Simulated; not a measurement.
# Zn_C in C (Fd-3m), charge +1, part 2 of 2

Aim: the structure, spin and electronic states of Zn_C in C (Fd-3m) with charge +1. The model is a cell of 128 host atoms with 1 C taken out and 1 Zn put in.

Plane-wave PAW DFT, PBEsol; relaxation and single points of a defect supercell at fixed charge in a uniform background.

So far: Starting point; Geometry, PBEsol.

**3. Single point on the relaxed structure**

Level of this step: plane-wave PAW DFT, PBEsol; single point of a charged defect supercell on the structure relaxed with PBEsol; PAW set soft_1.

The relaxed structure is kept and the sampling changed to a 2×2×2 shifted mesh. This run also reports how far each state near the gap is spread, and the spin density at the nuclei.

The sampling is now a 2×2×2 shifted mesh.

File qp1_M3.point/input.yaml:

```yaml
crystal:
  checkpoint: "../qp1_M3.relax.run"
  host: checkpoint
total_charge: 1
basis:
  ecutwfc: 420
  xc_grid: 2
hamiltonian:
  xc: pbesol
  pseudopotentials: { kind: paw, paw: { folder: soft_1 }, xc_functional: pbe }
kpoints:
  mp_grid: { grid: [2, 2, 2], shift: [0.5, 0.5, 0.5] }
magnetization:
  spin_polarized: true
  initial_magnetization: 3
  spin_locking: { lock_magnetization: hard }
scf:
  occupations: { method: fermi_dirac, width: 0.01 }
  max_iter: 80
output:
  forces: true
  eigenvalues: true
  charged_corrections:
    epsilon: 5.87
    static_epsilon: 5.87
    defect_position: [0.5, 0.5, 0.5]
  eigenstates: { localisation: true }
  populations: true
  efg: {}
  band_densities: [{ bands: [v1, v1] }, { bands: [c1, c1] }]
  write_density: true
  write_potential: true
  volumetric_format: npy
  elf: true
checkpoint:
  read: "../qp1_M3.relax.run"
  write: "../qp1_M3.point.run"
  compress: false
  write_wavefunctions: false
  write_every: 100000
```

On the command line:

```console
$ dft run input.yaml --threads 4 --pin off --max-ram 15073MiB --backend cpu --events-out ev --progress --plain --runs-dir out
```

Numbers of over 12 decimals in the logs are rounded to 6 here.

What it wrote:

```text
[...]
crystal.checkpoint: the structure is that of <dir>, a `relax` run, at its step 6: its result, under pbesol at a charge of 1 e; 128 atoms read, 0 with a starting moment; crystal.structure_sha256 for this input is
[...]
Crystal: 128 atoms, lattice volume = 718.100 Å³
Basis set: ecut = 420 eV, 14163 PW (Γ), exchange–correlation on 144×144×144 points (8 copies of the dense FFT grid, shifted against one another)
Bands: 389, of which v1, the nominal top of the filled ones, is band 260 counted from 1 (259 counted from 0)
Symmetry: 1 space group operations
[...]
k-points: 4 of 8 (time reversal used)
[...]
Starting moments: Σ|m| = 3 μB on 128 of 128 sites; this step starts from the density that it was given
[...]
iter 1 solved again at ethr=7.40e-6 eV; its pass at ethr=3.10e-3 eV (dr2=3.84e-2 eV) is discarded
[...]
SCF iter   7: F=-34612.246539 eV  HF=-34612.246539 eV  |F-HF|=5.42e-9  |Δ(HF+E_count)|=   7.93e-8  Δρ=8.85e-7 (↑8.85e-7 ↓8.79e-7)  dr2=8.63e-9  dr2_m=1.55e-9  M=3.000 μB ∫|m|=3.089 μB  ethr=1.93e-11  ⟨swp⟩=13.2  Hψ=22080  notcnv=0
SCF 1 converged in 7 iterations: F = -34612.246539 eV  dr2 = 8.63e-9
[...]
SCF converged after 7 iterations
Stability checked in part: among states of this total moment the steps that led to this state did not find it unstable. No probe was made; neither looks for a lower state of another moment (fixed_total_moment; see scf.lower_state_search)
Magnetization: 3.0000 μB (261.0000 up, 258.0000 down)
Absolute magnetization: 3.0920 μB (∫|ρ↑−ρ↓|, with the PAW one-centre terms)
[...]
Per-site moments (μB) at R_I (Å): [(0.000236833, 0.634143), (0.00194182, 0.634077), (0.000290393, 0.633739), [... 125 left out ...]
Free energy (F): -34612.246539 eV
[...]
Internal energy: -34612.246539 eV  (E = F + TS)
E sigma→0 (E₀):  -34612.246539 eV
Fermi energy:    14.023858 (↑ 16.052506, ↓ 13.586702) eV
[...]
--- Forces (eV/Å), atoms counted from 1 ---
  atom   1  C      0.02768043     0.02730511     0.02664240
  atom   2  C     -0.02763676    -0.02658539    -0.02675173
  [... 51 atoms left out ...]
  atom  54  C     -0.02289513    -0.00334539    -0.00636258
  atom  55  C      0.00248809    -0.01997786     0.03094020
  [... 5 atoms left out ...]
  atom  61  C      0.00245177     0.03191728    -0.01797631
  [... 16 atoms left out ...]
  atom  78  C     -0.01021180    -0.01609051    -0.00318234
  [... 5 atoms left out ...]
  atom  84  C     -0.01207791    -0.00428532    -0.02003354
  atom  85  Zn     0.08623160     0.06229197     0.07230676
  atom  86  C     -0.13963664    -0.13191235    -0.13479562
  atom  87  C      0.06713738     0.06706169    -0.00218917
  [... 5 atoms left out ...]
  atom  93  C      0.06812090    -0.00020854     0.06801102
  [... 23 atoms left out ...]
  atom 117  C      0.00058527     0.06865670     0.06785786
  [... 11 atoms left out ...]
  max |Σ_I F_I| component: 4.80e-6 eV/Å
--- PAW observables at the nuclei: V_zz in 10²¹ V/m², potentials from the cell's mean, atoms counted from 1 ---
  [... 106 lines on atoms farther from the defect left out ...]
  atom  54  C  V_zz =    -0.701833   η = 0.0291   by run symmetry: allowed
            electrostatic potential = -420.033664 V   contact ρ = 860.466807 e/Å³   contact ρ_s (e/Å³): all electrons +0.169293, valence +0.506806
  atom  55  C  V_zz =    +0.182522   η = 0.0993   by run symmetry: allowed
[...]
atom  61  C  V_zz =    +0.182782   η = 0.1060   by run symmetry: allowed
[...]
atom  78  C  V_zz =    -0.702812   η = 0.0267   by run symmetry: allowed
[...]
atom  84  C  V_zz =    -0.702455   η = 0.0289   by run symmetry: allowed
[...]
atom  85  Zn V_zz =    +0.173314   η = 0.2733   by run symmetry: allowed
[...]
atom  86  C  V_zz =    -0.714873   η = 0.0032   by run symmetry: allowed
[...]
atom  87  C  V_zz =    +0.190367   η = 0.0142   by run symmetry: allowed
[...]
atom  93  C  V_zz =    +0.191118   η = 0.0137   by run symmetry: allowed
[...]
atom 117  C  V_zz =    +0.190100   η = 0.0214   by run symmetry: allowed
[...]
--- Charged-cell corrections in eV (Makov–Payne, q = +1.000 e, ε = 5.870) ---
[...]
E_corr1          = +0.395605  (monopole, q²α_M/2εL)
[...]
--- Band table (eV; the first three rows and the last of 8) ---
[...]
[... further k-points left out ...]
--- Löwdin populations: 128 sites ---
  site symbol       q [e]    m [muB]
     0      C      3.9821     0.0001
     1      C      3.9811     0.0032
  [... 51 atoms left out ...]
    53      C      4.2555     0.4585
    54      C      3.9868     0.0049
  [... 5 atoms left out ...]
    60      C      3.9868     0.0049
  [... 16 atoms left out ...]
    77      C      4.2554     0.4585
  [... 5 atoms left out ...]
    83      C      4.2555     0.4585
    84     Zn     10.4296     0.0586
    85      C      4.2547     0.4567
    86      C      3.9868     0.0053
  [... 5 atoms left out ...]
    92      C      3.9867     0.0053
  [... 23 atoms left out ...]
   116      C      3.9868     0.0053
  [... 11 atoms left out ...]
  spilling = 0.003600 (of n_electrons = 519.000000)
--- Band densities, each state counted as filled ---
  window                                       electrons  max residual (eV)  cut levels
  bands: [v1, v1]                    1.000000 + 1.000000             2.8e-4           0
  bands: [c1, c1]                    1.000000 + 1.000000             1.8e-4           0
```

It took 4.7 min on 4 threads of Arm Neoverse V1, shared host; peak memory 5.6 GiB; 17 min of CPU time.

Reading the cycles: dr2 is the Hartree energy of the density residual (eV), the measure of convergence; HF is the Harris–Foulkes estimate of the energy, which meets the free energy F at convergence.

Under PBEsol at a 2×2×2 shifted mesh the largest force component on this structure is 0.14 eV/Å, so it isn't at rest in these settings.

States next to the filling edge at the first k-point, on the run's own zero (eigenstates.tsv). The participation number counts the atoms that a state is spread over, of 128; bands count from 0.

| spin | band | energy (eV) | occupation | participation | largest share on | share |
| --- | --- | --- | --- | --- | --- | --- |
| down | 252 | 12.079 | 1.00 | 102.6 | C17 | 0.02 |
| down | 253 | 12.337 | 1.00 | 113.5 | C4 | 0.02 |
| down | 254 | 12.337 | 1.00 | 113.5 | C34 | 0.02 |
| down | 255 | 12.772 | 1.00 | 107.5 | C86 | 0.02 |
| down | 256 | 13.206 | 1.00 | 104.2 | C78 | 0.02 |
| down | 257 | 13.206 | 1.00 | 104.3 | C54 | 0.03 |
| down | 258 | 14.320 | 0.00 | 9.0 | C86 | 0.28 |
| down | 259 | 14.619 | 0.00 | 11.3 | C78 | 0.21 |
| down | 260 | 14.621 | 0.00 | 11.3 | C54 | 0.23 |
| down | 261 | 18.214 | 0.00 | 117.2 | C77 | 0.01 |
| down | 262 | 18.214 | 0.00 | 117.2 | C53 | 0.01 |
| up | 255 | 12.709 | 1.00 | 96.3 | C86 | 0.04 |
| up | 256 | 13.100 | 1.00 | 80.5 | C78 | 0.05 |
| up | 257 | 13.100 | 1.00 | 80.6 | C54 | 0.06 |
| up | 258 | 13.740 | 1.00 | 11.9 | C86 | 0.24 |
| up | 259 | 14.075 | 1.00 | 17.2 | C78 | 0.16 |
| up | 260 | 14.077 | 1.00 | 17.1 | C54 | 0.18 |
| up | 261 | 18.191 | 0.00 | 117.2 | C77 | 0.01 |
| up | 262 | 18.191 | 0.00 | 117.2 | C53 | 0.01 |
| up | 263 | 18.206 | 0.00 | 117.7 | C127 | 0.02 |
| up | 264 | 18.265 | 0.00 | 118.7 | C118 | 0.01 |
| up | 265 | 18.265 | 0.00 | 118.7 | C94 | 0.01 |

Under PBEsol at the first k-point of a 2×2×2 shifted mesh, the highest filled state is spin up, spread over 17 of 128 atoms, and the lowest empty one, 0.24 eV above it, is spin down, spread over 9 of 128 atoms.

Valence electrons by atom (Löwdin), nearest atoms first, with the excess over far atoms of the same element, which can also hold differences between inequivalent host sites (the log counts sites from 0):

| atom | distance from the centre (Å) | electrons | excess |
| --- | --- | --- | --- |
| Zn85 | 0.01 | 10.430 | - |
| C54 | 1.81 | 4.255 | 0.274 |
| C86 | 1.81 | 4.255 | 0.273 |
| C78 | 1.81 | 4.255 | 0.274 |
| C84 | 1.81 | 4.255 | 0.274 |
| C87 | 2.54 | 3.987 | 0.005 |
| C93 | 2.54 | 3.987 | 0.005 |
| C117 | 2.54 | 3.987 | 0.005 |

The largest moments in the atoms' spheres: C54 0.19, C78 0.19, C84 0.19, C86 0.19, Zn85 0.18, C94 0.03 μB.

Contact couplings A = (2/3) μ0 ge μB gN μN ρs / (2S h), for each element's most abundant magnetic isotope:

| atom | isotope | distance from the centre (Å) | contact spin density (e/Å³) | A (MHz) |
| --- | --- | --- | --- | --- |
| Zn85 | 67Zn | 0.01 | -1.49 | -20.6 |
| C54 | 13C | 1.81 | 0.169 | 9.4 |
| C84 | 13C | 1.81 | 0.169 | 9.4 |
| C86 | 13C | 1.81 | 0.168 | 9.3 |
| C78 | 13C | 1.81 | 0.168 | 9.3 |
| C72 | 13C | 3.90 | 0.153 | 8.5 |
| C102 | 13C | 3.91 | 0.153 | 8.5 |
| C90 | 13C | 3.91 | 0.153 | 8.5 |
| C114 | 13C | 3.91 | 0.153 | 8.5 |
| C24 | 13C | 3.90 | 0.152 | 8.5 |

Spin density in the ac plane at fractional y = 0.500, through the centre, with atoms of C and Zn within 0.45 Å of it.

Ten even steps from '_' (0.00 e/Å³) to '@' (0.47 e/Å³), each cell a mean:
```
________________________________________________________
________________________________________________________
________________________________________________________
________________________________________________________
________________________________________________________
________________________________________________________
________________________________________________________
________________________________________________________
________________________________________________________
__________________::::..____..::::______________________
__________________..::..__::....::..____________________
____________________......##@@::....____________________
__________________________--##--..______________________
________________________________________________________
____________________________..::::..____________________
______________________________::--..____________________
________________________________..______________________
________________________________________________________
________________________________________________________
________________________________________________________
________________________________________________________
________________________________________________________
________________________________________________________
________________________________________________________
```
Columns run along a (10.1 Å), rows up along c (10.1 Å). Atoms in or near the plane, at fractional coordinates: C at (0.00, 0.00), C at (0.00, 0.25), C at (0.00, 0.50), C at (0.00, 0.75), C at (0.25, 0.00), C at (0.25, 0.25), C at (0.25, 0.50), C at (0.25, 0.75), C at (0.50, 0.00), C at (0.50, 0.25), Zn at (0.50, 0.50), C at (0.50, 0.75), C at (0.75, 0.00), C at (0.75, 0.25) and more.

ELF in the ac plane at fractional y = 0.500, through the centre, with atoms of C and Zn within 0.45 Å of it. It is the smooth field of the valence electrons, not physical close to the nuclei.

Ten even steps from '0' (0.00) to '9' (0.85), each cell a mean:
```
3564355356435535643553564355
9973015897301589830158973015
7985213798521368852137985213
7767766776775687677557767755
8977985897798579779857977985
2786782278688316868832786882
3563255356335535633553564355
9973026996201489841158973015
7985224787521268863126985213
7767656767732236767657767755
8977985898730003679957977985
2786882277530000357831786883
3564365356321000122453574355
8973015897301111121158983015
7985213798521245542136985213
7767755776775567776457767755
8977985897798679779868977985
2786882278688327868832786882
3564355356435524754652464355
8973015897301589731248983115
7985213798521379852126985213
7767755776775577677557767755
8977985897798589779858977985
2786882278688227868832787882
```
Columns run along a (10.1 Å), rows up along c (10.1 Å). Atoms in or near the plane, at fractional coordinates: C at (0.00, 0.00), C at (0.00, 0.25), C at (0.00, 0.50), C at (0.00, 0.75), C at (0.25, 0.00), C at (0.25, 0.25), C at (0.25, 0.50), C at (0.25, 0.75), C at (0.50, 0.00), C at (0.50, 0.25), Zn at (0.50, 0.50), C at (0.50, 0.75), C at (0.75, 0.00), C at (0.75, 0.25) and more.

Valence density in the ac plane at fractional y = 0.500, through the centre, with atoms of C and Zn within 0.45 Å of it. It is the smooth field of the valence electrons, not physical close to the nuclei.

Ten steps, logarithmic in the rise over the least value, from '0' (0 e/Å³) to '9' (25 e/Å³), each cell a mean:
```
4421123442112344211234421123
3321002332100233210023321002
2332001233200123320012332001
2333222233322223332222333222
3333333333333333333333333333
4332234433223444322344432234
4421123432112344211234421123
3321002332000133310013321002
2331001232100023321012332001
2333222333222222332222333222
3333333333224663223333333333
4432234432125996212344432234
4421123432102797310234421123
3321002332100244210013321002
2332001233100012210012332001
2333222233321122222112333222
3333333333333333333333333333
4432234443223444323344432234
4421123442112344311234421123
3321002332100233210023321002
2332001233200123310012332001
2333222233322223332222333222
3333333333333333333333333333
4432234443223444322344432234
```
Columns run along a (10.1 Å), rows up along c (10.1 Å). Atoms in or near the plane, at fractional coordinates: C at (0.00, 0.00), C at (0.00, 0.25), C at (0.00, 0.50), C at (0.00, 0.75), C at (0.25, 0.00), C at (0.25, 0.25), C at (0.25, 0.50), C at (0.25, 0.75), C at (0.50, 0.00), C at (0.50, 0.25), Zn at (0.50, 0.50), C at (0.50, 0.75), C at (0.75, 0.00), C at (0.75, 0.25) and more.

From the caveats of place-levels on the PBEsol run of this state at a 2×2×2 shifted mesh, each cut to its opening words:

- charge +1 (3 μB): its moments are held at its close (magnetization.spin_locking), by a field of 0.053 eV a Bohr magneton, and its energy and levels are of the state that this [...]

**4. Summary of results**

```yaml
charge: +1
total_moment: 3.00 μB, locked in the input
energy_over_the_lowest_state_of_this_charge_uncorrected: 0.11 eV
energy_gained_in_the_first_finished_relaxation_of_this_state_as_set_up: 14.78 eV, from the randomly displaced start
largest_displacement_from_the_ideal_sites: 0.27 Å
neighbours_of_zn85: C 1.81, C 1.81, C 1.81, C 1.81, C 2.55, C 2.55, C 2.55, C 2.55, C 2.55, C 2.55, C 2.55, C 2.55, C 2.55, C 2.55 Å
correction_by_place_levels_image_charge_and_alignment_pbesol: 0.46 eV
move_of_zn85_off_its_site: 0.00 Å
highest_filled_state_at_the_first_k_point: spin up, spread over 17 of 128 atoms
lowest_empty_state_at_the_first_k_point: 0.24 eV above it, spin down, spread over 9 of 128 atoms
largest_contact_hyperfine_coupling: -21 MHz (67Zn, Zn85)
```

At charge +1 the cell relaxes by 14.78 eV from its start (a figure that depends in part on that start) in its first finished relaxation; after the last one (PBEsol) atoms stand up to 0.27 Å from the ideal sites; at the first k-point the highest filled state is spread over 17 of 128 atoms and the lowest empty one lies 0.24 eV above it. place-levels (PBEsol) holds charge +1 at 1 μB (lowest) and 3 μB (0.13 eV over the lowest), and puts (+1/0) at 0.39 eV above the valence top, with a gap of 4.02 eV. Another run of this charge, with another spin or start, lies 0.11 eV lower under PBEsol at a 2×2×2 shifted mesh, a margin that sampling or further relaxation can turn. The energy fell by 14.781 eV from the randomly displaced start; against the sites as typed, C86 ends farthest off, by 0.27 Å, once the mean shift is taken out. Keep in mind: PBEsol makes the gap too small and tends to spread out bound carriers; force components of up to 0.14 eV/Å remain in a run at the final settings.

[Logs are printed without paths, hosts, clocks, repeated set-up lines and the standing remarks that a program may print on its own settings, such as how far it seeks lower states.]

[Hosts, paths, dates, database ids (printed as entryN), source tags and the programs' standing remarks are cut or masked in the printed files.]

[A defect's name tells the site on which it was built; relaxed atoms can leave that site.]

[For some hosts the program warned that the k-mesh of the response run may be too coarse for force constants and the static dielectric constant; such warnings are not shown here.]
